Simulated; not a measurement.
# Zn_Si (+1) in a 72-atom cell of SiO2 (P3_121), part 2 of 2

Wanted: the geometry of Zn_Si at charge +1 in SiO2 (P3_121), and the states that it brings. We take a cell of 72 host atoms with 1 Si taken out and 1 Zn put in.

Plane-wave PAW DFT, r2SCAN; relaxation and single points of a defect supercell at fixed charge in a uniform background.

So far: The starting structure; Relaxing the atoms, r2SCAN.

## 2. Relaxing the atoms, r2SCAN (continued)

Level of this step: plane-wave PAW DFT, r2SCAN; relaxation of all atoms of a defect supercell at fixed charge in a uniform background; PAW set soft_1.

The steps of the relaxation:

```
step  energy less that of the first step (eV)  largest force component (eV/Å)
   1                                   0.0000                         11.7837
   2                                  -3.4854                          5.6025
   3                                  -5.7854                          1.6050
   4                                  -6.0716                          0.4511
   5                                  -6.1352                          0.5399
   6                                  -6.1348                          0.4294
   7                                  -6.2111                          0.1326
   8                                  -6.2187                          0.1491
   9                                  -6.2022                          0.2384
  10                                  -6.2226                          0.1335
  11                                  -6.2266                          0.0556
  12                                  -6.2269                          0.0813
  13                                  -6.2262                          0.0633
  14                                  -6.2280                          0.0104
```

Relaxation steps 6, 9, 13 were tried and not accepted.

The atoms that moved most (Å, from the sites as typed, ahead of the random displacement, the mean shift of all atoms taken out):

```
atom      dx      dy      dz  length
  O9   0.349   0.199  -0.060   0.407
 O14  -0.001   0.402   0.053   0.406
 O16  -0.133   0.005   0.234   0.269
  O4   0.067  -0.122  -0.222   0.262
Si38   0.200  -0.062  -0.098   0.232
Si30  -0.152   0.143   0.093   0.229
 O34  -0.153   0.101   0.040   0.187
 O40   0.161  -0.083  -0.039   0.185
```

The largest force component ends at 0.0104 eV/Å, within the tolerance of 0.02 eV/Å. The energy fell by 6.23 eV, counted from the randomly displaced start.

Neighbours of Zn10 at the end:

```csv
atom,distance (Å)
O4,1.860
O16,1.863
O9,1.908
O14,1.909
Si2,3.171
Si12,3.172
Si38,3.248
Si30,3.249
```

## 3. Single point

The relaxed structure is kept and the sampling changed to a 2×2×2 shifted mesh. This run also reports how far each state near the gap is spread, and the spin density at the nuclei.

The sampling is now a 2×2×2 shifted mesh.

File qp1_M3.point/input.yaml:

```yaml
crystal:
  checkpoint: "../qp1_M3.relax.run"
  host: checkpoint
total_charge: 1
basis:
  ecutwfc: 500
  xc_grid: 2
hamiltonian:
  xc: r2scan
  pseudopotentials: { kind: paw, paw: { folder: soft_1 } }
kpoints:
  mp_grid: { grid: [2, 2, 2], shift: [0.5, 0.5, 0.5] }
magnetization:
  spin_polarized: true
  initial_magnetization: 3
  spin_locking: { lock_magnetization: hard }
scf:
  occupations: { method: fermi_dirac, width: 0.01 }
  max_iter: 100
output:
  forces: true
  eigenvalues: true
  charged_corrections:
    epsilon: [2.49, 2.49, 2.52]
    static_epsilon: [4.64, 4.64, 4.86]
    defect_position: [0.265514, 0.265514, 0.5]
  eigenstates: { localisation: true }
  populations: true
  efg: {}
checkpoint:
  read: "../qp1_M3.relax.run"
  write: "../qp1_M3.point.run"
  compress: false
  write_wavefunctions: false
  write_every: 100000
```

Started as:

```sh
> dft run input.yaml --threads 4 --pin off --max-ram 15073MiB --backend cpu --events-out ev --progress --plain --runs-dir out
```

Numbers of over 12 decimals in the logs are rounded to 6 here.

Log:

```text
[...]
crystal.checkpoint: the structure is that of <dir>, a `relax` run, at its step 14: its result, under r2scan at a charge of 1 e; 72 atoms read, 0 with a starting moment; crystal.structure_sha256 for this input is
[...]
Crystal: 72 atoms, lattice volume = 908.797 Å³
Basis set: ecut = 500 eV, 23025 PW (Γ), exchange–correlation on 144×144×160 points (8 copies of the dense FFT grid, shifted against one another)
Bands: 269, of which v1, the nominal top of the filled ones, is band 196 counted from 1 (195 counted from 0)
Symmetry: 1 space group operations
[...]
k-points: 4 of 8 (time reversal used)
[...]
Stability of the state it starts from, as read at its close in the collinear treatment: not read, because the mixer in use, unlike msr1, does not test its closes by its own steps (another_mixer); its run was given moments
Starting moments: Σ|m| = 3 μB on 72 of 72 sites; this step starts from the density that it was given
[...]
SCF iter  12: F=-45401.680168 eV  HF=-45401.680168 eV  |F-HF|=7.92e-9  |Δ(HF+E_count)|=   4.90e-8  Δρ=1.72e-6 (↑1.27e-6 ↓1.72e-6)  dr2=4.22e-8  dr2_τ=4.59e-10  dr2_m=1.42e-9  M=3.000 μB ∫|m|=3.392 μB  ethr=2.56e-11  ⟨swp⟩=6.1  Hψ=8664  notcnv=0
SCF 1 converged in 12 iterations: F = -45401.680168 eV  dr2 = 4.22e-8
[...]
this state was not tested for a lower state beside it, because the mixer in use, unlike msr1, does not test its closes by its own steps (another_mixer; see scf.mixing.algorithm and scf.lower_state_search)
SCF converged after 12 iterations
Magnetization: 3.0000 μB (197.0000 up, 194.0000 down)
Absolute magnetization: 3.3950 μB (∫|ρ↑−ρ↓|, with the PAW one-centre terms)
[...]
Per-site moments (μB) at R_I (Å): [(-0.00013498, 0.666258), (-0.00224162, 0.661760), (-8.351453495711216e-5, 0.663718), [... 69 left out ...]
Free energy (F): -45401.680168 eV
[...]
Internal energy: -45401.680168 eV  (E = F + TS)
E sigma→0 (E₀):  -45401.680168 eV
Entropy (-TS):   -0.000000 eV (-0.000 meV/atom)
Fermi energy:    2.427018 (↑ 5.459198, ↓ 2.427018) eV
[...]
--- Forces (eV/Å), atoms counted from 1 ---
  atom   1  Si     0.00123574    -0.00778748     0.00750376
  atom   2  Si    -0.00891330     0.00509652     0.01060857
  [... 1 atom left out ...]
  atom   4  O      0.01746524    -0.00139714     0.00201955
  [... 4 atoms left out ...]
  atom   9  O     -0.00232308     0.00880834     0.00838637
  atom  10  Zn    -0.01163233    -0.00834915     0.00195132
  [... 1 atom left out ...]
  atom  12  Si    -0.01488244    -0.01238552     0.00956183
  [... 1 atom left out ...]
  atom  14  O      0.00082978     0.00418697     0.00569158
  [... 1 atom left out ...]
  atom  16  O     -0.00251918     0.00010229    -0.01271661
  [... 13 atoms left out ...]
  atom  30  Si    -0.00622638    -0.00176813     0.00267880
  [... 1 atom left out ...]
  atom  32  O      0.00057335     0.00279300    -0.00410921
  [... 5 atoms left out ...]
  atom  38  Si     0.00589574    -0.00570632    -0.01750403
  [... 34 atoms left out ...]
  max |Σ_I F_I| component: 5.12e-4 eV/Å
--- PAW observables at the nuclei: V_zz in 10²¹ V/m², potentials from the cell's mean, atoms counted from 1 ---
  [... 2 lines on atoms farther from the defect left out ...]
  atom   2  Si V_zz =    -1.059057   η = 0.3427   by run symmetry: allowed
            electrostatic potential = -1354.316881 V   contact ρ = 12845.617174 e/Å³   contact ρ_s (e/Å³): all electrons -0.183015, valence -0.177308
  [... 2 lines on atoms farther from the defect left out ...]
  atom   4  O  V_zz =    +8.799366   η = 0.8738   by run symmetry: allowed
[...]
atom   9  O  V_zz =   +17.454873   η = 0.5976   by run symmetry: allowed
[...]
atom  10  Zn V_zz =    -3.212454   η = 0.6557   by run symmetry: allowed
[...]
atom  12  Si V_zz =    -1.066476   η = 0.4405   by run symmetry: allowed
[...]
atom  14  O  V_zz =   +17.458442   η = 0.5988   by run symmetry: allowed
[...]
atom  16  O  V_zz =    +9.171308   η = 0.8713   by run symmetry: allowed
[...]
atom  30  Si V_zz =    +2.281418   η = 0.7137   by run symmetry: allowed
[...]
atom  32  O  V_zz =    +8.572790   η = 0.1921   by run symmetry: allowed
[...]
atom  38  Si V_zz =    +2.285349   η = 0.7069   by run symmetry: allowed
[...]
F Makov-Payne    = n/a  (the rows are of the electrons' constant alone; dft place-levels tells what screens the charge)
[...]
--- Band table (eV; the first three rows and the last of 8) ---
[...]
[... further k-points left out ...]
--- Löwdin populations: 72 sites ---
  site symbol       q [e]    m [muB]
     0     Si      2.1915    -0.0012
     1     Si      2.2146    -0.0199
  [... 1 atom left out ...]
     3      O      6.7603     0.4594
  [... 4 atoms left out ...]
     8      O      6.5877     0.7525
     9     Zn     10.3369     0.0626
  [... 1 atom left out ...]
    11     Si      2.2139    -0.0204
  [... 1 atom left out ...]
    13      O      6.5878     0.7525
  [... 1 atom left out ...]
    15      O      6.7531     0.4713
  [... 13 atoms left out ...]
    29     Si      2.2014    -0.0302
  [... 1 atom left out ...]
    31      O      6.7793     0.0222
  [... 5 atoms left out ...]
    37     Si      2.2012    -0.0303
  [... 34 atoms left out ...]
  spilling = 0.013186 (of n_electrons = 391.000000)
```

It took 4.5 min on 4 threads of Intel Xeon Platinum 8259CL at 2.50GHz (Skylake/Cascade Lake), shared host; peak memory 6.5 GiB; 16 min of CPU time.

Under r2SCAN at a 2×2×2 shifted mesh the largest force component on this structure is 0.03 eV/Å.

From eigenstates.tsv, first k-point; energies on the run's zero. The participation number counts the atoms that a state is spread over, of 72; bands count from 0.

```csv
spin,band,energy (eV),occupation,participation,largest share on,share
down,188,1.903,1.00,32.2,O59,0.07
down,189,1.953,1.00,34.9,O16,0.08
down,190,1.962,1.00,29.5,O63,0.08
down,191,1.986,1.00,35.3,O68,0.06
down,192,2.014,1.00,29.3,O70,0.08
down,193,2.277,1.00,6.0,O4,0.29
down,194,2.575,0.00,6.8,O16,0.24
down,195,2.689,0.00,4.1,O14,0.35
down,196,2.790,0.00,7.7,O14,0.19
down,197,9.360,0.00,47.2,Zn10,0.07
down,198,10.027,0.00,38.9,Zn10,0.09
up,191,1.851,1.00,33.7,O72,0.06
up,192,1.890,1.00,28.6,O59,0.07
up,193,1.925,1.00,32.3,O31,0.07
up,194,1.962,1.00,33.1,O25,0.05
up,195,1.982,1.00,26.9,O68,0.08
up,196,2.019,1.00,30.0,O63,0.07
up,197,9.260,0.00,33.8,Zn10,0.10
up,198,9.932,0.00,39.5,Zn10,0.09
up,199,10.111,0.00,52.6,O40,0.04
up,200,10.344,0.00,53.8,O5,0.04
up,201,10.787,0.00,53.0,Zn10,0.04
```

Under r2SCAN at the first k-point of a 2×2×2 shifted mesh, the highest filled state is spin down, spread over 6 of 72 atoms, and the lowest empty one, 0.30 eV above it, is spin down, spread over 7 of 72 atoms.

Valence electrons by atom (Löwdin), nearest atoms first, with the excess over far atoms of the same element, which can also hold differences between inequivalent host sites (the log counts sites from 0):

```csv
atom,distance from the centre (Å),electrons,excess
Zn10,0.12,10.337,-
O4,1.79,6.760,-0.024
O16,1.79,6.753,-0.032
O14,1.98,6.588,-0.197
O9,1.99,6.588,-0.197
Si2,3.11,2.215,0.022
Si12,3.11,2.214,0.022
Si30,3.28,2.201,0.009
```

The largest moments in the atoms' spheres: O14 0.56, O9 0.56, O16 0.35, O4 0.34, Zn10 0.12, O35 0.08 μB.

Contact couplings A = (2/3) μ0 ge μB gN μN ρs / (2S h), for each element's most abundant magnetic isotope:

| atom | isotope | distance from the centre (Å) | contact spin density (e/Å³) | A (MHz) |
| --- | --- | --- | --- | --- |
| Zn10 | 67Zn | 0.12 | -1.96 | -27.2 |
| O14 | 17O | 1.98 | 0.740 | -22.1 |
| O9 | 17O | 1.99 | 0.739 | -22.1 |
| O16 | 17O | 1.79 | 0.461 | -13.8 |
| O4 | 17O | 1.79 | 0.450 | -13.5 |
| Si38 | 29Si | 3.29 | -0.279 | 12.2 |
| Si30 | 29Si | 3.28 | -0.278 | 12.2 |
| Si12 | 29Si | 3.11 | -0.189 | 8.3 |
| Si2 | 29Si | 3.11 | -0.183 | 8.0 |
| O35 | 17O | 4.10 | 0.152 | -4.6 |

From the caveats of place-levels on the r2SCAN run of this state at a 2×2×2 shifted mesh, each cut to its opening words:

- charge +1 (3 μB): its displacements don't fall off away from the defect: farther atoms stand 0.056 Å off the host's places
- charge +1 (3 μB): flagged: stability check not made

## 4. What came out

```yaml
charge: +1
total_moment: 3.00 μB, locked in the input
energy_gained_in_the_first_finished_relaxation_of_this_state_as_set_up: 6.23 eV, from the randomly displaced start
largest_displacement_from_the_ideal_sites: 0.41 Å
neighbours_of_zn10: O 1.86, O 1.86, O 1.91, O 1.91, Si 3.17, Si 3.17 Å
correction_by_place_levels_image_charge_and_alignment_r2scan: 0.35 eV
move_of_zn10_off_its_site: 0.13 Å
highest_filled_state_at_the_first_k_point: spin down, spread over 6 of 72 atoms
lowest_empty_state_at_the_first_k_point: 0.30 eV above it, spin down, spread over 7 of 72 atoms
largest_moment_in_an_atom_s_sphere: 0.56 μB on O14; 1 other comes within a tenth of that
largest_contact_hyperfine_coupling: -27 MHz (67Zn, Zn10)
```

What this shows: At charge +1 the cell relaxes by 6.23 eV from its start (a figure that depends in part on that start) in its first finished relaxation; after the last one (r2SCAN) atoms stand up to 0.41 Å from the ideal sites; at the first k-point the highest filled state is spread over 6 of 72 atoms and the lowest empty one lies 0.30 eV above it. place-levels (r2SCAN) holds charge +1 at 3 μB (lowest) and 1 μB (0.02 eV over the lowest), and puts (+1/0) at 0.09 eV above the valence top, with a gap of 6.60 eV. The energy fell by 6.228 eV from the randomly displaced start; against the sites as typed, O9 ends farthest off, by 0.41 Å, once the mean shift is taken out. Against a neutral run at the same places, place-levels reads the difference in charge as narrow (1.66 Å where it is widest against the cell, wide from 1.88 Å); the carrier so read can be that of either run. What this leaves open: r2SCAN makes the gap too small and tends to spread out bound carriers.

[Logs are printed without paths, hosts, clocks, repeated set-up lines and the standing remarks that a program may print on its own settings, such as how far it seeks lower states.]

[Hosts, paths, dates, database ids (printed as entryN), source tags and the programs' standing remarks are cut or masked in the printed files.]

[A defect's name tells the site on which it was built; relaxed atoms can leave that site.]

[For some hosts the program warned that the k-mesh of the response run may be too coarse for force constants and the static dielectric constant; such warnings are not shown here.]
